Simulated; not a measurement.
**Charge state −1 of Y_Zn in ZnS (F-43m)**

How does the lattice of ZnS (F-43m) respond to Y_Zn at charge −1, and which states lie at the filling edge? The model is a cell of 54 host atoms with 1 Zn taken out and 1 Y put in.

Main program and level: unnamed code; plane-wave PAW DFT, r2SCAN; relaxation and single points of a defect supercell at fixed charge in a uniform background.

## (1) The structure

The cell holds 54 atoms: 26 Zn, 27 S and 1 Y. Cell: a = 11.435 Å, b = 11.435 Å, c = 11.435 Å, α = 60.0°, β = 60.0°, γ = 60.0°. It derives from ZnS (space group F-43m). Nearest the centre at fractional (0.667, 0.333, 0.667): Y47 at 0.00 Å, S22 at 2.33 Å, S40 at 2.33 Å, S24 at 2.33 Å, S28 at 2.33 Å, Zn43 at 3.81 Å, Zn35 at 3.81 Å, Zn11 at 3.81 Å. The cell carries charge −1.

As a file:

```xyz
54
Lattice="0.0000 8.0855 8.0855 8.0855 0.0000 8.0855 8.0855 8.0855 0.0000" Properties=species:S:1:pos:R:3 pbc="T T T"
Zn    0.0000    0.0000    0.0000
S     4.0427    4.0427    4.0427
Zn    2.6952    2.6952    0.0000
S     6.7379    6.7379    4.0427
Zn    5.3903    5.3903    0.0000
S     9.4331    9.4331    4.0427
Zn    2.6952    0.0000    2.6952
S     6.7379    4.0427    6.7379
Zn    5.3903    2.6952    2.6952
S     9.4331    6.7379    6.7379
Zn    8.0855    5.3903    2.6952
S    12.1282    9.4331    6.7379
Zn    5.3903    0.0000    5.3903
S     9.4331    4.0427    9.4331
Zn    8.0855    2.6952    5.3903
S    12.1282    6.7379    9.4331
Zn   10.7806    5.3903    5.3903
S    14.8234    9.4331    9.4331
Zn    0.0000    2.6952    2.6952
S     4.0427    6.7379    6.7379
Zn    2.6952    5.3903    2.6952
S     6.7379    9.4331    6.7379
Zn    5.3903    8.0855    2.6952
S     9.4331   12.1282    6.7379
Zn    2.6952    2.6952    5.3903
S     6.7379    6.7379    9.4331
Zn    5.3903    5.3903    5.3903
S     9.4331    9.4331    9.4331
Zn    8.0855    8.0855    5.3903
S    12.1282   12.1282    9.4331
Zn    5.3903    2.6952    8.0855
S     9.4331    6.7379   12.1282
Zn    8.0855    5.3903    8.0855
S    12.1282    9.4331   12.1282
Zn   10.7806    8.0855    8.0855
S    14.8234   12.1282   12.1282
Zn    0.0000    5.3903    5.3903
S     4.0427    9.4331    9.4331
Zn    2.6952    8.0855    5.3903
S     6.7379   12.1282    9.4331
Zn    5.3903   10.7806    5.3903
S     9.4331   14.8234    9.4331
Zn    2.6952    5.3903    8.0855
S     6.7379    9.4331   12.1282
Zn    5.3903    8.0855    8.0855
S     9.4331   12.1282   12.1282
Y     8.0855   10.7806    8.0855
S    12.1282   14.8234   12.1282
Zn    5.3903    5.3903   10.7806
S     9.4331    9.4331   14.8234
Zn    8.0855    8.0855   10.7806
S    12.1282   12.1282   14.8234
Zn   10.7806   10.7806   10.7806
S    14.8234   14.8234   14.8234
```

Known beforehand: the electronic dielectric constant, 6.09, and the static one, 9.21, computed on the host (DFPT, PBEsol, on the r2SCAN cell), and a cell off the functional's own equilibrium shifts the ionic part.

The cell's shortest repeat is 11.4 Å.

## (2) Relaxation, r2SCAN

Each atom starts 0.05 Å or so off its site in a random direction: a symmetric start keeps its symmetry, and would miss off-centre moves and Jahn–Teller distortions. Forces are taken at one point at (¼, ¼, ¼). The cell holds 1 electron more than the neutral one, with a uniform background that keeps it neutral on the whole.

Input file qm1.relax/input.yaml:

```yaml
crystal:
  lattice:
    - [0.0, 2.69516123, 2.69516123]
    - [2.69516123, 0.0, 2.69516123]
    - [2.69516123, 2.69516123, 0.0]
  atoms:
    - { symbol: Zn, position: [0.0, 0.0, 0.0] }
    - { symbol: S, position: [0.75, 0.75, 0.75] }
  supercell: [3, 3, 3]
  defects: [{ substitution: { at: 46, symbol: "Y" } }]
total_charge: -1
basis:
  ecutwfc: 500
  xc_grid: 2
hamiltonian:
  xc: r2scan
  pseudopotentials: { kind: paw, paw: { folder: soft_1 } }
kpoints:
  mp_grid: { grid: [1, 1, 1], shift: [0.25, 0.25, 0.25] }
scf:
  occupations: { method: fixed }
  max_iter: 60
output:
  forces: true
  charged_corrections: { epsilon: 6.09, static_epsilon: 9.21 }
relax:
  f_tol: 0.02
  max_steps: 80
  random_displacement: { amplitude: 0.05, seed: 7792 }
checkpoint:
  write: "../qm1.relax.run"
  compress: false
  write_wavefunctions: true
  write_every: 100000
```

Launch:

```
$ dft run input.yaml --threads 4 --pin off --max-ram 15073MiB --backend cpu --events-out ev --progress --plain --runs-dir out
```

Numbers of over 12 decimals in the logs are rounded to 6 here.

The log of the run:

```text
[... repeated set-up lines and file paths are left out, and long positions are rounded to six places ...]
Engine: dft, x86_64-unknown-linux-gnu
Pseudopotentials: kind: paw
Pseudopotential: Zn, paw, valence charge 12, recommended cutoff 500 eV (meta_gga), soft_1/Zn.paw
Pseudopotential: S, paw, valence charge 6, recommended cutoff 500 eV (meta_gga), soft_1/S.paw
Pseudopotential: Y, paw, valence charge 11, recommended cutoff 500 eV (meta_gga), soft_1/Y.paw
Functional definition: r2SCAN
  parameter k0 = 0.174
  parameter k1 = 0.065
  parameter a1 = 4.9479
  exchange = r2scan_x(k0 = k0, k1 = k1, a1 = a1)
  correlation = r2scan_c
Crystal: 54 atoms, lattice volume = 1057.178 Å³
Basis set: ecut = 500 eV, 26813 PW (Γ), exchange–correlation on 180×180×180 points (8 copies of the dense FFT grid, shifted against one another)
Bands: 297, of which v1, the nominal top of the filled ones, is band 243 counted from 1 (242 counted from 0)
Symmetry: 1 space group operations
k-points: 1
Non-local potential: Zn, projectors of the file, l = 0: 2, l = 1: 2, l = 2: 3, l = 3: 1
Non-local potential: S, projectors of the file, l = 0: 2, l = 1: 2, l = 2: 1
Non-local potential: Y, projectors of the file, l = 0: 3, l = 1: 2, l = 2: 2, l = 3: 1
PAW form: soft (Blöchl's): semilocal exchange-correlation on the pseudo side does not see the compensation charge
PAW frozen core: Zn, regenerated for the run's functional (the file was generated under x = pbe(κ = 0.804, μ = 0.219515), c = pbe(β = 0.066725))
PAW frozen core: S, regenerated for the run's functional (the file was generated under x = pbe(κ = 0.804, μ = 0.219515), c = pbe(β = 0.066725))
PAW frozen core: Y, regenerated for the run's functional (the file was generated under x = pbe(κ = 0.804, μ = 0.219515), c = pbe(β = 0.066725))
PAW one-centre angular grid: Zn, 590 points (default); XC on 160 Gauss nodes
PAW one-centre angular grid: S, 302 points (default); XC on 160 Gauss nodes
PAW one-centre angular grid: Y, 590 points (default); XC on 160 Gauss nodes
Initial density: superposition of atomic densities (chi_scale 0.1, normalization cell, long waves kept (reshape's long-wave potential 0.07 eV rms))
Initial wavefunctions: pseudopotential atomic-orbital guess
Functional: x = r2scan, c = r2scan; τ floored in thin density (d = 2e-4 eV/Å³)
SCF iter   1: F=—  HF=-114828.360800 eV  |F-HF|=—  |Δ(HF+E_count)|=         —  Δρ=4.94e-2  dr2=4.06e1  dr2_τ=1.27e0  ethr=3.10e-3  ⟨swp⟩=5.0  Hψ=1080  notcnv=0  defer=49
preconditioner: auto → Resta (q_TF=auto, 2.397 Å⁻¹)  ε∞=5.8  [insulator: Δε(μ)=0.014 eV  Ē_g=11.399 eV  n_scr=258 (ndim 8)  ℏωp=25.0 eV  f_vac=0.000  ε∞_Penn≈5.8]
SCF iter   2: F=—  HF=-114823.410277 eV  |F-HF|=—  |Δ(HF+E_count)|=    4.95e0  Δρ=1.98e-2  dr2=3.56e0  dr2_τ=6.56e-1  ethr=3.10e-3  ⟨swp⟩=4.0  Hψ=583  notcnv=0  defer=47
SCF iter   3: F=—  HF=-114823.594348 eV  |F-HF|=—  |Δ(HF+E_count)|=   1.84e-1  Δρ=1.22e-2  dr2=1.17e0  dr2_τ=1.59e-2  ethr=7.33e-4  ⟨swp⟩=2.0  Hψ=371  notcnv=0  defer=52
SCF iter   4: F=—  HF=-114823.776373 eV  |F-HF|=—  |Δ(HF+E_count)|=   1.82e-1  Δρ=6.81e-3  dr2=2.63e-1  dr2_τ=7.35e-3  ethr=2.40e-4  ⟨swp⟩=3.0  Hψ=497  notcnv=0  defer=52
SCF iter   5: F=—  HF=-114823.671582 eV  |F-HF|=—  |Δ(HF+E_count)|=   1.05e-1  Δρ=1.32e-3  dr2=2.02e-2  dr2_τ=4.57e-4  ethr=5.42e-5  ⟨swp⟩=3.0  Hψ=466  notcnv=0  defer=52
SCF iter   6: F=—  HF=-114823.675977 eV  |F-HF|=—  |Δ(HF+E_count)|=   4.39e-3  Δρ=4.36e-4  dr2=1.47e-3  dr2_τ=1.51e-4  ethr=4.17e-6  ⟨swp⟩=3.0  Hψ=497  notcnv=0  defer=52
SCF iter   7: F=—  HF=-114823.676940 eV  |F-HF|=—  |Δ(HF+E_count)|=   9.62e-4  Δρ=2.03e-4  dr2=3.25e-4  dr2_τ=7.10e-6  ethr=3.02e-7  ⟨swp⟩=2.0  Hψ=539  notcnv=0  defer=52
SCF iter   8: F=—  HF=-114823.676959 eV  |F-HF|=—  |Δ(HF+E_count)|=   1.92e-5  Δρ=1.58e-4  dr2=1.64e-4  dr2_τ=2.02e-6  ethr=6.68e-8  ⟨swp⟩=2.0  Hψ=462  notcnv=0  defer=52
SCF iter   9: F=—  HF=-114823.676908 eV  |F-HF|=—  |Δ(HF+E_count)|=   5.09e-5  Δρ=3.80e-5  dr2=1.03e-5  dr2_τ=1.50e-7  ethr=2.06e-9  ⟨swp⟩=4.0  Hψ=1246  notcnv=0
SCF iter  10: F=-114823.676908 eV  HF=-114823.676908 eV  |F-HF|=2.23e-7  |Δ(HF+E_count)|=   9.00e-8  Δρ=1.18e-5  dr2=7.96e-7  dr2_τ=2.07e-8  ethr=2.06e-9  ⟨swp⟩=4.0  Hψ=998  notcnv=0
SCF 1 converged in 10 iterations: F = -114823.676908 eV  dr2 = 7.96e-7
  greatest PAW one-centre occupation: 0.997 electrons in one spin orbital (limit 2), on the Y atom at site 46 (counted from 0), in its partial waves of l = 0
relax step   1: F+E_penalty+E_count = -114823.67690758 eV  Δ(F+E_penalty+E_count) = +0.000e0 eV  max|allowed force component| = 2.910e0 eV/Å  Δτ_max = 0.0000 Å  (10 SCF iters, dr2 threshold 1.00e-5 eV, accepted)
[... the SCF cycles and remarks between the steps are left out from here to the last step ...]
relax step   2: F+E_penalty+E_count = -114825.65285990 eV  Δ(F+E_penalty+E_count) = -1.976e0 eV  max|allowed force component| = 6.287e-1 eV/Å  Δτ_max = 0.1909 Å  (6 SCF iters, dr2 threshold 1.00e-4 eV, accepted)
relax step   3: F+E_penalty+E_count = -114825.99859387 eV  Δ(F+E_penalty+E_count) = -3.457e-1 eV  max|allowed force component| = 7.985e-2 eV/Å  Δτ_max = 0.0932 Å  (6 SCF iters, dr2 threshold 2.47e-5 eV, accepted)
relax step   4: F+E_penalty+E_count = -114826.00333149 eV  Δ(F+E_penalty+E_count) = -4.738e-3 eV  max|allowed force component| = 3.422e-2 eV/Å  Δτ_max = 0.0204 Å  (8 SCF iters, accepted)
relax step   5: F+E_penalty+E_count = -114826.00246431 eV  Δ(F+E_penalty+E_count) = +8.672e-4 eV  max|allowed force component| = 5.720e-2 eV/Å  Δτ_max = 0.0185 Å  (7 SCF iters, rejected (line search))
SCF iter   1: F=—  HF=-114825.993631 eV  |F-HF|=—  |Δ(HF+E_count)|=         —  Δρ=5.93e-4  dr2=2.24e-3  dr2_τ=1.22e-2  ethr=4.67e-6  ⟨swp⟩=6.0  Hψ=760  notcnv=0  defer=52
SCF iter   2: F=—  HF=-114826.004016 eV  |F-HF|=—  |Δ(HF+E_count)|=   1.04e-2  Δρ=3.27e-4  dr2=4.60e-4  dr2_τ=1.76e-5  ethr=4.62e-7  ⟨swp⟩=3.0  Hψ=650  notcnv=0  defer=52
SCF iter   3: F=—  HF=-114826.004177 eV  |F-HF|=—  |Δ(HF+E_count)|=   1.61e-4  Δρ=1.24e-4  dr2=8.19e-5  dr2_τ=2.38e-6  ethr=9.47e-8  ⟨swp⟩=2.0  Hψ=331  notcnv=0  defer=50
SCF iter   4: F=—  HF=-114826.004894 eV  |F-HF|=—  |Δ(HF+E_count)|=   7.17e-4  Δρ=3.23e-5  dr2=8.18e-6  dr2_τ=1.16e-7  ethr=1.69e-8  ⟨swp⟩=2.0  Hψ=493  notcnv=0  defer=47
SCF iter   5: F=—  HF=-114826.004893 eV  |F-HF|=—  |Δ(HF+E_count)|=   1.28e-6  Δρ=1.55e-5  dr2=2.45e-6  dr2_τ=3.98e-8  ethr=1.68e-9  ⟨swp⟩=2.0  Hψ=462  notcnv=0  defer=47
SCF iter   6: F=—  HF=-114826.004893 eV  |F-HF|=—  |Δ(HF+E_count)|=   4.30e-8  Δρ=3.18e-6  dr2=1.59e-7  dr2_τ=2.76e-9  ethr=5.04e-10  ⟨swp⟩=2.0  Hψ=462  notcnv=0  defer=47
SCF iter   7: F=-114826.004893 eV  HF=-114826.004893 eV  |F-HF|=1.02e-9  |Δ(HF+E_count)|=   3.85e-8  Δρ=9.18e-7  dr2=8.92e-9  dr2_τ=1.73e-10  ethr=2.06e-11  ⟨swp⟩=5.0  Hψ=1027  notcnv=0
SCF 6 converged in 7 iterations: F = -114826.004893 eV  dr2 = 8.92e-9
relax step   6: F+E_penalty+E_count = -114826.00489276 eV  Δ(F+E_penalty+E_count) = -1.561e-3 eV  max|allowed force component| = 9.270e-3 eV/Å  Δτ_max = 0.0092 Å  (7 SCF iters, accepted)
NSCF: frozen V_eff on 1 k-points
the band table was solved once a step of the walk had ended and its energy, with any forces and stress, was formed, with the checks that follow a solve (1332 applications of the Hamiltonian). They found nothing against the state; [...]
iter 1 solved again at ethr=1.84e-12 eV; its pass at ethr=3.10e-3 eV (dr2=8.94e-9 eV) is discarded
SCF iter   1: F=—  HF=-114826.004893 eV  |F-HF|=—  |Δ(HF+E_count)|=         —  Δρ=9.18e-7  dr2=8.91e-9  dr2_τ=1.72e-10  ethr=1.84e-12  ⟨swp⟩=2.0  Hψ=1060  notcnv=0
SCF iter   2: F=-114826.004893 eV  HF=-114826.004893 eV  |F-HF|=7.28e-10  |Δ(HF+E_count)|=  4.80e-10  Δρ=5.32e-7  dr2=3.45e-9  dr2_τ=4.24e-11  ethr=1.83e-12  ⟨swp⟩=3.0  Hψ=712  notcnv=0
SCF 7 converged in 2 iterations: F = -114826.004893 eV  dr2 = 3.45e-9
NSCF: frozen V_eff on 1 k-points
the band table was solved once a step of the walk had ended and its energy, with any forces and stress, was formed, with the checks that follow a solve (906 applications of the Hamiltonian). They found nothing against the state; [...]
SCF converged after 2 iterations
Free energy (F): -114826.004893 eV
Harris-Foulkes:  -114826.004893 eV  (|F-HF|=7.28e-10)
Internal energy: -114826.004893 eV  (E = F + TS)
E sigma→0 (E₀):  -114826.004893 eV
Fermi energy:    8.927259 eV
--- Per-component energies (eV) ---
  E_band       = -91.538829
  E_kinetic    = 7008.993322
  E_local      = -59850.862818  (includes V_loc(G=0)·N_el)
  E_nonlocal   = 22446.399907
  E_hartree    = 22878.137825
  E_xc         = -4279.433203
  E_vxc        = -3998.734883  (∫ρ·V_xc dr)
  E_paw        = -69315.920938  (= ΣΔE_a)
  E_vpaw       = -11649.443670  (= ΣTr[D̂ρ^β])
  E_aug_tail   = 0.001834  (compensation charges beyond the density's cutoff)
  E_vtau       = 195.832182  (kinetic-family band-sum trace: ∫τ·v_τ [+ j·A + Jᵃ·Aᵃ] dr)
  E_ewald      = -33705.455129
  E_core_change = -7.865692  (= ΣΔE_core)
  E_smearing   = -0.000000  (= −TS)
  E_closure    = 0.000000  (closes the sum)
  E_deformation_potential = -12.196248  (in the stress; not in F)
  Σ components = -114826.004893   (vs F -114826.004893, Δ=0.00e0)
--- Forces (eV/Å), atoms counted from 1 ---
  atom   1  Zn    -0.00082219     0.00185035    -0.00190933
  atom   2  S     -0.00136811     0.00025006     0.00054381
  [... 8 atoms left out ...]
  atom  11  Zn    -0.00484973    -0.00498796     0.00567535
  [... 10 atoms left out ...]
  atom  22  S     -0.00088422    -0.00090335     0.00121711
  [... 1 atom left out ...]
  atom  24  S      0.00006566     0.00168037    -0.00193949
  atom  25  Zn     0.00216872    -0.00095346    -0.00428595
  [... 2 atoms left out ...]
  atom  28  S     -0.00099714    -0.00113191    -0.00189504
  [... 6 atoms left out ...]
  atom  35  Zn    -0.00269224    -0.00329722     0.00024082
  [... 4 atoms left out ...]
  atom  40  S     -0.00039556     0.00019757    -0.00095777
  [... 2 atoms left out ...]
  atom  43  Zn     0.00210360     0.00285257    -0.00145680
  [... 3 atoms left out ...]
  atom  47  Y     -0.00927087    -0.00511182    -0.00044218
  [... 5 atoms left out ...]
  atom  53  Zn    -0.00504301    -0.00306388     0.00694217
  [... 1 atom left out ...]
  max |Σ_I F_I| component: 3.07e-4 eV/Å
--- Charged-cell corrections in eV (Makov–Payne, q = -1.000 e, ε = 9.210) ---
  F (periodic)     = -114826.004893  (uncorrected; the corrections below are reported, never added to it)
  E_corr1          = +0.221642  (monopole, q²α_M/2εL)
  F Makov-Payne    = -114825.783251  (F + E_corr1; no measured alignment; for a localised charge, not one spread in a band: unchecked)
  no potential alignment in this run, which stands beside a crystal: run the host's input off dft write-host-input, and read the two finished runs by dft place-levels (neither reads a slab, a wire or a sheet, whose cell leaves a vacuum)
--- Band table (eV) ---
  k-point 0: bands = ["-37.4811", "-16.9533", "-16.9371", "-16.9365", [... 289 left out ...] "12.8874", "12.9140", "13.0023", "13.0031"]
--- Relaxed structure (6 steps of the walk, 5 accepted, 0 SCFs on fresh bases) ---
  F+E_penalty+E_count = -114826.00489276 eV   max|allowed force component| = 9.270e-3 eV/Å
  atoms:
    - { symbol: Zn, position: [0.000188, -0.000361, 9.682154551877314e-5] }
    - { symbol: S, position: [0.250337, 0.250360, 0.250673] }
    [... 8 atoms left out ...]
    - { symbol: Zn, position: [0.005373, 0.335439, 0.668172] }
    [... 10 atoms left out ...]
    - { symbol: S, position: [0.576230, 0.243741, 0.576257] }
    [... 1 atom left out ...]
    - { symbol: S, position: [0.574891, 0.242060, 0.941838] }
    - { symbol: Zn, position: [0.324530, 0.335689, 0.003686] }
    [... 2 atoms left out ...]
    - { symbol: S, position: [0.574014, 0.611504, 0.573951] }
    [... 6 atoms left out ...]
    - { symbol: Zn, position: [0.323876, 0.671437, 0.668460] }
    [... 4 atoms left out ...]
    - { symbol: S, position: [0.940453, 0.242424, 0.575289] }
    [... 2 atoms left out ...]
    - { symbol: Zn, position: [0.668254, 0.335539, 0.005567] }
    [... 3 atoms left out ...]
    - { symbol: Y, position: [0.665533, 0.337342, 0.667264] }
    [... 5 atoms left out ...]
    - { symbol: Zn, position: [0.668148, 0.673555, 0.668167] }
    [... 1 atom left out ...]
```

Wall time 3.7 min (4 threads of Intel Xeon Platinum 8259CL at 2.50GHz (Skylake/Cascade Lake), shared host); peak memory 3 GiB.

Relaxation path:

| step | energy less that of the first step (eV) | largest force component (eV/Å) |
| --- | --- | --- |
| 1 | 0.0000 | 2.9104 |
| 2 | -1.9760 | 0.6287 |
| 3 | -2.3217 | 0.0799 |
| 4 | -2.3264 | 0.0342 |
| 5 | -2.3256 | 0.0572 |
| 6 | -2.3280 | 0.0093 |

Relaxation step 5 was tried and not accepted.

The atoms that moved most (Å, from the sites as typed, ahead of the random displacement, the mean shift of all atoms taken out):

| atom | dx | dy | dz | length |
| --- | --- | --- | --- | --- |
| S28 | 0.147 | -0.148 | 0.148 | 0.256 |
| S24 | 0.134 | 0.139 | -0.137 | 0.237 |
| S40 | -0.131 | 0.131 | 0.127 | 0.225 |
| S22 | -0.113 | -0.111 | -0.112 | 0.194 |
| Zn53 | 0.063 | 0.028 | 0.063 | 0.093 |
| Zn43 | 0.058 | 0.061 | 0.026 | 0.088 |
| Zn51 | -0.042 | -0.059 | 0.049 | 0.087 |
| Zn35 | 0.048 | -0.058 | -0.042 | 0.087 |

The largest force component ends at 0.0093 eV/Å, within the tolerance of 0.02 eV/Å. The energy fell by 2.33 eV, counted from the randomly displaced start.

Neighbours of Y47 at the end:

| atom | distance (Å) |
| --- | --- |
| S22 | 2.557 |
| S28 | 2.560 |
| S24 | 2.564 |
| S40 | 2.567 |
| Zn35 | 3.864 |
| Zn53 | 3.865 |
| Zn25 | 3.873 |
| Zn43 | 3.874 |
| Zn51 | 3.875 |
| Zn29 | 3.880 |
| Zn11 | 3.880 |
| Zn45 | 3.888 |
| Zn9 | 3.890 |
| Zn37 | 3.898 |
| Zn41 | 3.904 |
| Zn5 | 3.906 |

(Part 1 of 2 ends here.)

[Logs are printed without paths, hosts, clocks, repeated set-up lines and the standing remarks that a program may print on its own settings, such as how far it seeks lower states.]

[Hosts, paths, dates, database ids (printed as entryN), source tags and the programs' standing remarks are cut or masked in the printed files.]

[A defect's name tells the site on which it was built; relaxed atoms can leave that site.]

[For some hosts the program warned that the k-mesh of the response run may be too coarse for force constants and the static dielectric constant; such warnings are not shown here.]
